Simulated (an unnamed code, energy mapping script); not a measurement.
# Spin model of NaNiO2 from collinear orders, part 2 of 2

Aim: the exchange couplings of NaNiO2 from the energies of a few collinear orders, and the ordering temperature that they give.

r²SCAN; plane waves, collinear spin, no spin–orbit coupling.

So far. Step 2 (Parallel start in cell A (8 atoms)): The run ends ferromagnetic. Step 3 (Order 2: compensated +−, cell A of 8 atoms): The run ends antiferromagnetic, 3.70 meV a magnetic atom above the parallel order of its cell (energies taken at zero occupation width, not the printed F).

### Step 4. Parallel start in cell B (8 atoms)

The parallel order again, as the reference for this cell.

This run holds the same structure in another cell (a 3.024 → 2.860 Å, b 5.050 → 5.330 Å, c 5.474 → 5.590 Å, α 98.8 → 110.5°, β 103.7 → 90.0°, γ 93.6 → 90.0°).

File input.yaml:

```yaml
crystal:
  lattice:
    - [0.0, -2.86, 0.0]
    - [5.33, 0.0, 0.0]
    - [-1.957659261, 0.0, 5.235997538]
  atoms:
    - { symbol: Na, position: [0.0, 0.5, 0.5] }
    - { symbol: Na, position: [0.5, 0.0, 0.5] }
    - { symbol: Ni, position: [0.0, 0.0, 0.0], spin: 2.0 }
    - { symbol: Ni, position: [0.5, 0.5, 0.0], spin: 2.0 }
    - { symbol: O, position: [0.0, 0.278, 0.795] }
    - { symbol: O, position: [0.5, 0.778, 0.795] }
    - { symbol: O, position: [0.0, 0.722, 0.205] }
    - { symbol: O, position: [0.5, 0.222, 0.205] }
magnetization:
  spin_polarized: true
kpoints:
  mp_grid: { grid: [9, 6, 5] }
hamiltonian:
  xc: r2scan
scf:
  occupations: { method: fermi_dirac, width: 0.05 }
output:
  eigenvalues: true
```

Started as:

```bash
$ dft run input.yaml --threads 4 --pin off --max-ram 8192MiB --backend cpu --events-out ev --progress --plain --runs-dir out
```

Numbers of over 12 decimals in the logs are rounded to 6 here.

The program printed:

```text
[...]
Crystal: 8 atoms, lattice volume = 79.816 Å³
Basis set: ecut = 500 eV, 2029 PW (Γ), exchange–correlation on 96×160×180 points (64 copies of the dense FFT grid, shifted against one another)
Bands: 50, of which v1, the nominal top of the filled ones, is band 39 counted from 1 (38 counted from 0)
Symmetry: 8 space group operations
[...]
k-points: 80 of 270
[...]
k-point 0 ↑: bands = [... 35 lower, 7.2906, 7.3594, 7.3848, 8.7617, 9.0889, 10.0557, 10.0950, 13.6188, ... 7 higher]
  k-point 1 ↑: bands = [... 35 lower, 7.3348, 7.3559, 7.4242, 8.6755, 9.1142, 10.0511, 10.1160, 14.1012, ... 7 higher]
  k-point 2 ↑: bands = [... 35 lower, 7.3032, 7.3106, 7.4645, 8.5401, 9.1522, 10.0438, 10.1491, 15.2252, ... 7 higher]
  k-point 79 ↓: bands = [... 35 lower, 7.5554, 7.7865, 7.7877, 10.7700, 10.8102, 11.1168, 11.1232, 17.4797, ... 7 higher]
[key lines of the parts left out:]
SCF converged after 20 iterations
Magnetization: 2.0000 μB (40.0000 up, 38.0000 down)
Free energy (F): -16942.801454 eV
Fermi energy:    9.166622 eV
```

Elapsed: 37 s, on 4 threads of Arm Neoverse V2, shared host; peak memory 0.97 GiB.

The run ends ferromagnetic. For each magnetic atom its energy differs from the parallel run of the first cell by 0.00 meV, an error that one common reference would have brought in.

### Step 5. Compensated +− start in cell B (8 atoms)

This order reverses 0 of the 2 neighbours at 2.86 Å and 4 of the 4 neighbours at 3.02 Å, counted for an average magnetic atom.

input.yaml: that of step 4 with these lines changed.

```diff
@@ -9,3 +9,3 @@
     - { symbol: Ni, position: [0.0, 0.0, 0.0], spin: 2.0 }
-    - { symbol: Ni, position: [0.5, 0.5, 0.0], spin: 2.0 }
+    - { symbol: Ni, position: [0.5, 0.5, 0.0], spin: -2.0 }
     - { symbol: O, position: [0.0, 0.278, 0.795] }
```

The program printed:

```text
[...]
Crystal: 8 atoms, lattice volume = 79.816 Å³
Basis set: ecut = 500 eV, 2029 PW (Γ), exchange–correlation on 96×160×180 points (64 copies of the dense FFT grid, shifted against one another)
Bands: 50, of which v1, the nominal top of the filled ones, is band 39 counted from 1 (38 counted from 0)
Symmetry: 4 space group operations
[...]
k-points: 80 of 270
[...]
k-point 0 ↑: bands = [... 35 lower, 7.5290, 7.5434, 7.5767, 8.9568, 10.1434, 11.0418, 11.0839, 13.7068, ... 7 higher]
  k-point 1 ↑: bands = [... 35 lower, 7.4818, 7.5561, 7.6668, 8.9264, 10.1514, 11.0489, 11.0747, 14.1875, ... 7 higher]
  k-point 2 ↑: bands = [... 35 lower, 7.4360, 7.5585, 7.7058, 8.8779, 10.1633, 11.0608, 11.0618, 15.3102, ... 7 higher]
  k-point 79 ↓: bands = [... 35 lower, 7.4167, 7.5102, 7.5711, 8.9347, 9.7618, 10.7879, 11.1276, 17.4333, ... 7 higher]
[key lines of the parts left out:]
SCF converged after 21 iterations
Magnetization: 0.0000 μB (39.0000 up, 39.0000 down)
Free energy (F): -16942.798908 eV
Fermi energy:    9.133182 eV
```

Wall time 24 s (4 threads); peak memory 0.96 GiB; 93 s of CPU time.

The run ends antiferromagnetic, 0.81 meV a magnetic atom above the parallel order of its cell.

### Step 6. Mapping onto a Heisenberg model

Each energy difference is a sum of couplings weighted by the pairs that the order reverses. A few near shells are fitted to the differences by least squares. Energies are those extrapolated to zero occupation width, not the free energies F.

Energies from the parallel order of the same cell:

```
                   order  atoms  energy (meV a magnetic atom)  moments (μB)  moments kept as typed  opposed neighbours at 2.86, 3.02 Å
      parallel in cell A      8                          0.00          0.88                    yes                                0, 0
compensated +− in cell A      8                          3.70          0.88                    yes                                2, 2
      parallel in cell B      8                          0.00          0.88                    yes                                0, 0
compensated +− in cell B      8                          0.81          0.90                    yes                                0, 4
```

Couplings from the energies, with E = −Σ J e·e over ordered pairs:

```
 pair  distance (Å)  neighbours  J (meV)
Ni–Ni          2.86           2    0.824
Ni–Ni          3.02           4    0.101
```

These orders cannot tell some unfitted shells from fitted ones: the value at 2.86 Å holds J(2.86) + J(5.33) and the value at 3.02 Å holds J(3.02) + J(5.05) + J(5.47); other unfitted shells add to the values wholly or in part. No temperature is drawn.

Limits of this fit: open shells started apart.

### Step 7. Comparison

The first set of orders, under PBE+U (6 eV), took 4.2 min of CPU time summed over its finished orders (seed run apart), these 10 min.

```
        quantity  this set  first set
J at 2.86 Å, meV     0.824       3.12
J at 3.02 Å, meV     0.101    -0.0520
```

The coupling that led in the first set goes from 3.12 to 0.824 meV.

### Step 8. Outcome

* lowest order tried: parallel
* largest fitted value (a combination of shells), Ni–Ni at 2.86 Å: 0.824 meV

**Reading.** Of the orders tried, NaNiO2 prefers parallel moments under r²SCAN. The margin is only 0.81 meV a magnetic atom, within reach of the numerical errors of such runs. How the layers stack magnetically is not fixed by these couplings. Orders that were not tried, spirals among them, may lie lower. The coupling at 2.86 Å is 0.26 times that of the first set, at 2.4 times the CPU time. The largest fitted value is 0.82 meV, at 2.86 Å. It is a combination of shells that these orders cannot split, so neither its size nor its sign can be laid on that pair alone. The orders also reverse pairs at 5.05, 5.33 and 5.47 Å, which are not fitted, so the fitted values hold their part too. No fitted order reverses the pairs at 5.59 and 5.72 Å, so their coupling is unknown and is set to zero in the model. 2 energy differences fix 2 couplings with none to spare, so the fit tests nothing. In the fitted orders moments change by up to 2.8 % against the parallel run of the same cell, so their size stays put. With a near shell that the orders cannot separate, no temperature is given. The fit is in doubt: open shells started apart. The couplings are then rough, the small ones most of all.

[Logs and program files are shortened in this print: banners, set-up blocks, solver, clock and traceback lines can be left out without a mark of their own.]

[Logs are printed without paths, hosts, clocks, repeated set-up lines and the standing remarks that a program may print on its own settings, such as how far it seeks lower states.]

[Hosts, paths, dates, database ids (printed as entryN), source tags and the programs' standing remarks are cut or masked in the printed files.]

[Where a cell is said to come from a database of computed structures, the database is the Materials Project.]
